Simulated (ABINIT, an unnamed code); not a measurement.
# KRb2InF6 (Fm-3m): one start, several treatments of the self-energy

Aim: compare treatments of exchange, screening and correlation for the gap of KRb2InF6 (Fm-3m).

Method: LDA and many-body steps on it, plane waves, in ABINIT 10.8.3.

## (1) Starting point

The structure is cubic, space group Fm-3m (No. 225). Conventional cell: a = 9.091 Å, b = 9.091 Å, c = 9.091 Å, α = 90.00°, β = 90.00°, γ = 90.00°. Nearest to K lie 6 F at 2.47 Å. Rb has 12 F at 3.22 Å nearest. Nearest to In lie 6 F at 2.07 Å. Nearest to F lie 1 In at 2.07 Å and 1 K at 2.47 Å and 4 Rb at 3.22 Å. Farther neighbours and most contacts between anions are not listed.

The cell and positions come from the Crystallography Open Database and are kept as given unless a step says otherwise.

## (2) Empty states on the mesh, 2×2×2 mesh, 472 bands

This step: ABINIT 10.8.3; DFT, LDA, plane waves, norm-conserving pseudopotentials.

The sums over transitions need many empty states on a uniform mesh; this step solves for them.

run.abi reads:

```
acell 3*1.0 Angstrom
rprim 
  -0.000000000000 4.545515000000 4.545515000000
  4.545515000000 -0.000000000000 4.545515000000
  4.545515000000 4.545515000000 -0.000000000000
ntypat 4
znucl 19 37 49 9
natom 10
typat 1 2 2 3 4 4 4 4 4 4
xred 
  0.500000000000 0.500000000000 0.500000000000
  0.250000000000 0.250000000000 0.250000000000
  0.750000000000 0.750000000000 0.750000000000
  0.000000000000 -0.000000000000 -0.000000000000
  0.228000000000 0.228000000000 0.772000000000
  0.772000000000 0.772000000000 0.228000000000
  0.772000000000 0.228000000000 0.228000000000
  0.228000000000 0.772000000000 0.772000000000
  0.228000000000 0.772000000000 0.228000000000
  0.772000000000 0.228000000000 0.772000000000
pp_dirpath "pseudos"
pseudos "K.upf, Rb.upf, In.upf, F.upf"
ecut 36
ngkpt 2 2 2
nshiftk 1
shiftk 0 0 0
kptopt 1
chksymbreak 0
iscf -2
irdden 1
istwfk *1
nband 472
nbdbuf 42
tolwfr 1e-09
nstep 60
prtvol 0
indata_prefix "in"
outdata_prefix "out"
tmpdata_prefix "tmp"
```

Run with:

```sh
> OMP_NUM_THREADS=2 mpirun -n 3 abinit run.abi > log
```

Numbers of over 12 decimals in the logs are rounded to 6 here.

Log:

```text
.Version 10.8.3 of ABINIT. v10.8.2 released Aug 2026.

 Symmetries : space group Fm -3 m (#225); Bravais cF (face-center cubic)
[... echo of the input left out ...]
== DATASET  1 ==================================================================
-   mpi_nproc: 3, omp_nthreads: 2 (-1 if OMP is not activated)

--- !DatasetInfo
iteration_state: {dtset: 1, }
dimensions: {natom: 10, nkpt: 3, mband: 472, nsppol: 1, nspinor: 1, nspden: 1, mpw: 13107, }
cutoff_energies: {ecut:  36.0, pawecutdg:  -1.0, }
[...]
3.46560    3.46562    3.46568    3.47604    3.47622    3.49701    3.49716    3.49746
   3.50732    3.50945    3.51467    3.51925    3.52262    3.53140    3.53614    3.53994
 prteigrs : prtvol=0 or 1, do not print more k-points.

== END DATASET(S) ==============================================================
================================================================================

 -outvars: echo values of variables after computation  --------
            nband         472
             nkpt           3
          spgroup         225
 [... the other variables as echoed above ...]

 Calculation completed.
```

It took 7.5 min on 3 MPI ranks of Intel Xeon 6975P-C (Granite Rapids), shared host; peak memory 0.81 GiB.

This step gave:

| Property | Result |
| --- | --- |
| gap | 5.266 eV |
| k of the valence top | 0.5, 0, 0 |
| k of the conduction bottom | 0, 0, 0 |
| least direct gap | 5.358 eV |
| k points computed | 3 |
| lowest point of the top converged band, above the valence top | 90.6147 eV |

On this mesh the gap is 5.266 eV.

The density comes from a self-consistent run that is not shown.

## (3) Screening, 2×2×2 mesh, 202 bands, screening to 141.5 eV

The RPA dielectric matrix is built and inverted for each q.

This step: RPA screening on LDA, plane waves, norm-conserving pseudopotentials.

run.abi: that of step 2 with these lines changed.

```diff
@@ -28,10 +28,11 @@
 chksymbreak 0
-iscf -2
-irdden 1
 istwfk *1
-nband 472
-nbdbuf 42
-tolwfr 1e-09
-nstep 60
-prtvol 0
+occopt 1
+irdwfk 1
+optdriver 3
+nband 202
+ecuteps 5.2
+inclvkb 2
+awtr 1
+symchi 1
 indata_prefix "in"
```

Run with:

```sh
> OMP_NUM_THREADS=1 mpirun -n 8 abinit run.abi > log
```

Log:

```text
.Version 10.8.3 of ABINIT. v10.8.2 released Aug 2026.

 Symmetries : space group Fm -3 m (#225); Bravais cF (face-center cubic)
[... echo of the input left out ...]
== DATASET  1 ==================================================================
-   mpi_nproc: 8, omp_nthreads: 1 (-1 if OMP is not activated)

--- !DatasetInfo
iteration_state: {dtset: 1, }
dimensions: {natom: 10, nkpt: 3, mband: 202, nsppol: 1, nspinor: 1, nspden: 1, mpw: 13107, }
cutoff_energies: {ecut:  36.0, pawecutdg:  -1.0, }
electrons: {nelect:   9.00000000E+01, charge:   0.00000000E+00, occopt:   1.00000000E+00, tsmear:   1.00000000E-02, }

 SCREENING: Calculation of the susceptibility and dielectric matrices

 Based on a program developped by R.W. Godby, V. Olevano, G. Onida, and L. Reining.
 Incorporated in ABINIT by V. Olevano, G.-M. Rignanese, and M. Torrent.
.Using double precision arithmetic ; gwpc =  8

[... cell and pseudopotentials left out ...]
--------------------------------------------------------------------------------

 ==== K-mesh for the wavefunctions ====
 Number of points in the irreducible wedge :     3
[... list of points left out ...]
 Together with 48 symmetry operations and time-reversal symmetry
 yields     8 points in the full Brillouin Zone.

 ==== Q-mesh for the screening function ====
 Number of points in the irreducible wedge :     3
[... list of points left out ...]
 Together with 48 symmetry operations and time-reversal symmetry
 yields     8 points in the full Brillouin Zone.

 setmesh: FFT mesh size selected  =    45x   45x   45
          total number of points  =        91125

 vcoul_init : cutoff-mode = AUXILIARY_FUNCTION
 q-points for optical limit:   1
     1)      0.000010    0.000020    0.000030

- screening: taking advantage of time-reversal symmetry
- Maximum band index for partially occupied states nbvw = 45
- Remaining bands to be divided among processors   nbcw = 157
- Number of bands treated by each node ~19

 Number of electrons calculated from density =   90.0000; Expected =   90.0000
 average of density, n =  0.071001
 r_s =    1.4981
 omega_plasma =   25.7033 [eV]

 calculating chi0 at frequencies [eV] :
  1    0.000000E+00    0.000000E+00
  2    0.000000E+00    2.570330E+01

--------------------------------------------------------------------------------
  q-point number  1        q = ( 0.000000, 0.000000, 0.000000) [r.l.u.]
--------------------------------------------------------------------------------
[... chi0 elements left out ...]
 For q-point:  0.000010 0.000020 0.000030
  dielectric constant =   2.0731
  dielectric constant without local fields =   2.2823

  Average fulfillment of the sum rule on Im[epsilon] for q-point    1 :     46.38  [%]
[... wings left out ...]
  q-point number  2        q = ( 0.500000, 0.000000, 0.000000) [r.l.u.]
--------------------------------------------------------------------------------
[... chi0 elements left out ...]
  Average fulfillment of the sum rule on Im[epsilon] for q-point    2 :     50.97  [%]

 [... 1 further q-points ...]
```

It took 71 s on 8 MPI ranks; peak memory 4.7 GiB; 9.4 min of CPU time.

Numbers from this step:

* ε∞ with local fields, on this mesh, along the program's q direction: 2.073
* the same without local fields: 2.282
* plasma frequency: 25.70 eV
* plane waves in the screening matrix: 725

Local fields lower ε∞ by 9 %. On a Γ-centred mesh this coarse the value itself is usually too large, while a short band sum pulls it down.

## (4) G0W0, Godby-Needs plasmon pole

The self-energy is evaluated for the states that the input lists, and the levels follow from it, in one-shot runs by the linearised quasiparticle equation.

This step: G0W0 on LDA, plane waves, norm-conserving pseudopotentials.

run.abi: that of step 3 with these lines changed.

```diff
@@ -31,8 +31,17 @@
 irdwfk 1
-optdriver 3
+optdriver 4
 nband 202
+gwcalctyp 0
+ecutsigx 36
+symsigma 1
+nkptgw 2
+kptgw 
+  0.5000000000 0.0000000000 0.0000000000
+  0.0000000000 0.0000000000 0.0000000000
+bdgw 
+  44 47
+  43 48
 ecuteps 5.2
-inclvkb 2
-awtr 1
-symchi 1
+irdscr 1
+ppmodel 1
 indata_prefix "in"
```

Log:

```text
.Version 10.8.3 of ABINIT. v10.8.2 released Aug 2026.

 Symmetries : space group Fm -3 m (#225); Bravais cF (face-center cubic)
[... echo of the input left out ...]
== DATASET  1 ==================================================================
-   mpi_nproc: 8, omp_nthreads: 1 (-1 if OMP is not activated)

--- !DatasetInfo
iteration_state: {dtset: 1, }
dimensions: {natom: 10, nkpt: 3, mband: 202, nsppol: 1, nspinor: 1, nspden: 1, mpw: 13107, }
cutoff_energies: {ecut:  36.0, pawecutdg:  -1.0, }
electrons: {nelect:   9.00000000E+01, charge:   0.00000000E+00, occopt:   1.00000000E+00, tsmear:   1.00000000E-02, }

 SIGMA: Calculation of the GW corrections

 Based on a program developped by R.W. Godby, V. Olevano, G. Onida, and L. Reining.
 Incorporated in ABINIT by V. Olevano, G.-M. Rignanese, and M. Torrent.
.Using double precision arithmetic ; gwpc =  8

[... cell and pseudopotentials left out ...]
--------------------------------------------------------------------------------

 ==== K-mesh for the wavefunctions ====
 Number of points in the irreducible wedge :     3
[... list of points left out ...]
 Together with 48 symmetry operations and time-reversal symmetry
 yields     8 points in the full Brillouin Zone.

 ==== Q-mesh for screening function ====
 Number of points in the irreducible wedge :     3
[... list of points left out ...]
 Together with 48 symmetry operations and time-reversal symmetry
 yields     8 points in the full Brillouin Zone.

 vcoul_init : cutoff-mode = AUXILIARY_FUNCTION
 q-points for optical limit:   1
     1)      0.000010    0.000020    0.000030
 setmesh: FFT mesh size selected  =    72x   72x   72
          total number of points  =       373248

 Number of electrons calculated from density =   90.0000; Expected =   90.0000
 average of density, n =  0.071001
 r_s =    1.4981
 omega_plasma =   25.7033 [eV]

 === KS Band Gaps ===
  >>>> For spin  1
   Minimum direct gap =   5.3583 [eV], located at k-point      :   0.0000  0.0000  0.0000
   Fundamental gap    =   5.2661 [eV], Top of valence bands at :   0.5000  0.0000  0.0000
                                       Bottom of conduction at :   0.0000  0.0000  0.0000
 SIGMA fundamental parameters:
 PLASMON POLE MODEL  1
 number of plane-waves for SigmaX                13107
 number of plane-waves for SigmaC and W            725
 number of plane-waves for wavefunctions         13107
 number of bands                                   202
 number of independent spin polarizations            1
 number of spinorial components                      1
 number of k-points in IBZ                           3
 number of q-points in IBZ                           3
 number of symmetry operations                      48
 number of k-points in BZ                            8
 number of q-points in BZ                            8
 number of frequencies for dSigma/dE                 9
 frequency step for dSigma/dE [eV]                0.25
 number of omega for Sigma on real axis              0
 max omega for Sigma on real axis  [eV]           0.00
 zcut for avoiding poles [eV]                     0.10

 EPSILON^-1 parameters (SCR file):
 dimension of the eps^-1 matrix on file            725
 dimension of the eps^-1 matrix used               725
 number of plane-waves for wavefunctions         13107
 number of bands                                   202
 number of q-points in IBZ                           3
 number of frequencies                               2
 number of real frequencies                          1
 number of imag frequencies                          1

 matrix elements of self-energy operator (all in [eV])

 Perturbative Calculation

--- !SelfEnergy_ee
iteration_state: {dtset: 1, }
kpoint     : [   0.500,    0.000,    0.000, ]
spin       : 1
KS_gap     :    6.662
QP_gap     :   10.776
Delta_QP_KS:    4.114
data: !SigmaeeData |
     Band     E0 <VxcDFT>   SigX SigC(E0)      Z dSigC/dE  Sig(E)    E-E0       E
       44  -1.439 -23.263 -30.029   4.898   0.811  -0.233 -24.778  -1.515  -2.955
       45  -1.439 -23.263 -30.029   4.898   0.811  -0.233 -24.778  -1.515  -2.955
       46   5.222 -15.623 -10.574  -2.058   0.869  -0.151 -13.024   2.599   7.821
       47   6.491 -10.257  -5.455  -2.461   0.889  -0.125  -8.176   2.081   8.572

--- !SelfEnergy_ee
iteration_state: {dtset: 1, }
kpoint     : [   0.000,    0.000,    0.000, ]
spin       : 1
KS_gap     :    5.358
QP_gap     :    9.229
Delta_QP_KS:    3.870
data: !SigmaeeData |
     Band     E0 <VxcDFT>   SigX SigC(E0)      Z dSigC/dE  Sig(E)    E-E0       E
       43  -1.531 -22.100 -29.597   5.353   0.802  -0.248 -23.818  -1.718  -3.250
       44  -1.531 -22.100 -29.597   5.353   0.802  -0.248 -23.818  -1.718  -3.250
       45  -1.531 -22.100 -29.597   5.353   0.802  -0.248 -23.818  -1.718  -3.250
       46   3.827 -11.717  -6.952  -2.336   0.886  -0.129  -9.564   2.152   5.979
       47   7.409  -8.254  -3.378  -2.505   0.901  -0.110  -6.117   2.137   9.546
       48   7.409  -8.254  -3.378  -2.505   0.901  -0.110  -6.117   2.137   9.546

== END DATASET(S) ==============================================================
================================================================================

 -outvars: echo values of variables after computation  --------
           etotal      0.0000000000E+00
            nband         202
             nkpt           3
          spgroup         225
 [... the other variables as echoed above ...]

 Calculation completed.
```

Wall time 32 s (8 MPI ranks); peak memory 3.6 GiB.

Numbers from this step:

| Property | Result |
| --- | --- |
| G0W0 gap on the points computed | 8.934 eV |
| starting gap on the mesh | 5.266 eV |
| k of the valence top | 0.5, 0, 0 |
| k of the conduction bottom | 0, 0, 0 |
| Z at the valence top | 0.811 |
| Z at the conduction bottom | 0.886 |
| least direct G0W0 gap on the computed points | 9.229 eV |

The gap on the mesh goes from 5.27 eV to 8.93 eV, a correction of +3.67 eV.

## (5) G0W0, Engel-Farid plasmon pole

run.abi: that of step 4 with these lines changed.

```diff
@@ -45,3 +45,3 @@
 irdscr 1
-ppmodel 1
+ppmodel 4
 indata_prefix "in"
```

Log:

```text
.Version 10.8.3 of ABINIT. v10.8.2 released Aug 2026.

 Symmetries : space group Fm -3 m (#225); Bravais cF (face-center cubic)
[... echo of the input left out ...]
== DATASET  1 ==================================================================
-   mpi_nproc: 8, omp_nthreads: 1 (-1 if OMP is not activated)

--- !DatasetInfo
iteration_state: {dtset: 1, }
dimensions: {natom: 10, nkpt: 3, mband: 202, nsppol: 1, nspinor: 1, nspden: 1, mpw: 13107, }
cutoff_energies: {ecut:  36.0, pawecutdg:  -1.0, }
electrons: {nelect:   9.00000000E+01, charge:   0.00000000E+00, occopt:   1.00000000E+00, tsmear:   1.00000000E-02, }

 SIGMA: Calculation of the GW corrections

 Based on a program developped by R.W. Godby, V. Olevano, G. Onida, and L. Reining.
 Incorporated in ABINIT by V. Olevano, G.-M. Rignanese, and M. Torrent.
.Using double precision arithmetic ; gwpc =  8

[... cell and pseudopotentials left out ...]
--------------------------------------------------------------------------------

 ==== K-mesh for the wavefunctions ====
 Number of points in the irreducible wedge :     3
[... list of points left out ...]
 Together with 48 symmetry operations and time-reversal symmetry
 yields     8 points in the full Brillouin Zone.

 ==== Q-mesh for screening function ====
 Number of points in the irreducible wedge :     3
[... list of points left out ...]
 Together with 48 symmetry operations and time-reversal symmetry
 yields     8 points in the full Brillouin Zone.

 vcoul_init : cutoff-mode = AUXILIARY_FUNCTION
 q-points for optical limit:   1
     1)      0.000010    0.000020    0.000030
 setmesh: FFT mesh size selected  =    72x   72x   72
          total number of points  =       373248

 Number of electrons calculated from density =   90.0000; Expected =   90.0000
[...]
number of omega for Sigma on real axis              0
 max omega for Sigma on real axis  [eV]           0.00
 zcut for avoiding poles [eV]                     0.10

 EPSILON^-1 parameters (SCR file):
 dimension of the eps^-1 matrix on file            725
 dimension of the eps^-1 matrix used               725
 number of plane-waves for wavefunctions         13107
 number of bands                                   202
 number of q-points in IBZ                           3
 number of frequencies                               2
 number of real frequencies                          1
 number of imag frequencies                          1

 matrix elements of self-energy operator (all in [eV])

 Perturbative Calculation

--- !SelfEnergy_ee
iteration_state: {dtset: 1, }
kpoint     : [   0.500,    0.000,    0.000, ]
spin       : 1
KS_gap     :    6.662
QP_gap     :   10.792
Delta_QP_KS:    4.131
data: !SigmaeeData |
     Band     E0 <VxcDFT>   SigX SigC(E0)      Z dSigC/dE  Sig(E)    E-E0       E
       44  -1.439 -23.263 -30.029   4.924   0.827  -0.209 -24.786  -1.524  -2.963
       45  -1.439 -23.263 -30.029   4.924   0.827  -0.209 -24.786  -1.524  -2.963
       46   5.222 -15.623 -10.574  -2.089   0.881  -0.136 -13.016   2.607   7.829
[...]
--- !SelfEnergy_ee
iteration_state: {dtset: 1, }
kpoint     : [   0.000,    0.000,    0.000, ]
spin       : 1
KS_gap     :    5.358
QP_gap     :    9.236
Delta_QP_KS:    3.877
data: !SigmaeeData |
     Band     E0 <VxcDFT>   SigX SigC(E0)      Z dSigC/dE  Sig(E)    E-E0       E
[...]
47   7.409  -8.254  -3.378  -2.547   0.908  -0.101  -6.139   2.115   9.524
       48   7.409  -8.254  -3.378  -2.547   0.908  -0.101  -6.139   2.115   9.524

== END DATASET(S) ==============================================================
================================================================================

 -outvars: echo values of variables after computation  --------
           etotal      0.0000000000E+00
            nband         202
             nkpt           3
          spgroup         225
 [... the other variables as echoed above ...]

 Calculation completed.
```

Run time: 26 s. Hardware: 8 MPI ranks; peak memory 3.7 GiB; 3.4 min of CPU time.

This step gave:

```
G0W0 gap on the points computed              : 8.909 eV
starting gap on the mesh                     : 5.266 eV
k of the valence top                         : 0.5, 0, 0
k of the conduction bottom                   : 0, 0, 0
Z at the valence top                         : 0.827
Z at the conduction bottom                   : 0.896
least direct G0W0 gap on the computed points : 9.235 eV
```

Against G0W0 in ABINIT (2×2×2 mesh, 202 bands, screening to 141.5 eV, Godby-Needs plasmon pole), the gap moves by −0.025 eV.

## (6) G0W0, Hybertsen-Louie plasmon pole

run.abi: that of step 5 with these lines changed.

```diff
@@ -45,3 +45,3 @@
 irdscr 1
-ppmodel 4
+ppmodel 2
 indata_prefix "in"
```

Log:

```text
.Version 10.8.3 of ABINIT. v10.8.2 released Aug 2026.

 Symmetries : space group Fm -3 m (#225); Bravais cF (face-center cubic)
[... echo of the input left out ...]
== DATASET  1 ==================================================================
-   mpi_nproc: 8, omp_nthreads: 1 (-1 if OMP is not activated)

--- !DatasetInfo
iteration_state: {dtset: 1, }
dimensions: {natom: 10, nkpt: 3, mband: 202, nsppol: 1, nspinor: 1, nspden: 1, mpw: 13107, }
cutoff_energies: {ecut:  36.0, pawecutdg:  -1.0, }
[...]
Band     E0 <VxcDFT>   SigX SigC(E0)      Z dSigC/dE  Sig(E)    E-E0       E
[...]
47   7.409  -8.254  -3.378  -2.684   0.928  -0.078  -6.220   2.034   9.443
       48   7.409  -8.254  -3.378  -2.684   0.928  -0.078  -6.220   2.034   9.443

== END DATASET(S) ==============================================================
================================================================================

 -outvars: echo values of variables after computation  --------
           etotal      0.0000000000E+00
            nband         202
             nkpt           3
          spgroup         225
 [... the other variables as echoed above ...]

 Calculation completed.
```

It took 36 s on 8 MPI ranks; peak memory 4.2 GiB; 4.8 min of CPU time.

Numbers from this step:

* G0W0 gap on the points computed: 9.353 eV
* starting gap on the mesh: 5.266 eV
* k of the valence top: 0.5, 0, 0
* k of the conduction bottom: 0, 0, 0
* least direct G0W0 gap on the computed points: 9.913 eV

Against G0W0 in ABINIT (2×2×2 mesh, 202 bands, screening to 141.5 eV, Godby-Needs plasmon pole), the gap moves by +0.419 eV.

[end of part 1 of 2]

[Paths, hosts, dates, memory and timing lines, banners, echoed tables and standing remarks are left out of the program output.]

[Logs are printed without paths, hosts, clocks, repeated set-up lines and the standing remarks that a program may print on its own settings, such as how far it seeks lower states.]

[Runs of the session that timed out or met a known fault of the program may be left out.]

[Hosts, paths, dates, database ids (printed as entryN), source tags and the programs' standing remarks are cut or masked in the printed files.]

[G0W0 gaps are taken among the corrected bands and points alone; a level outside them can change the order at an edge.]

[Where the unnamed code stands beside ABINIT at settings called matched, ABINIT's density can come from a denser mesh and the files from another edition; pairs whose starting gaps differed by over 0.03 eV were left out, so agreement reads better than it is.]
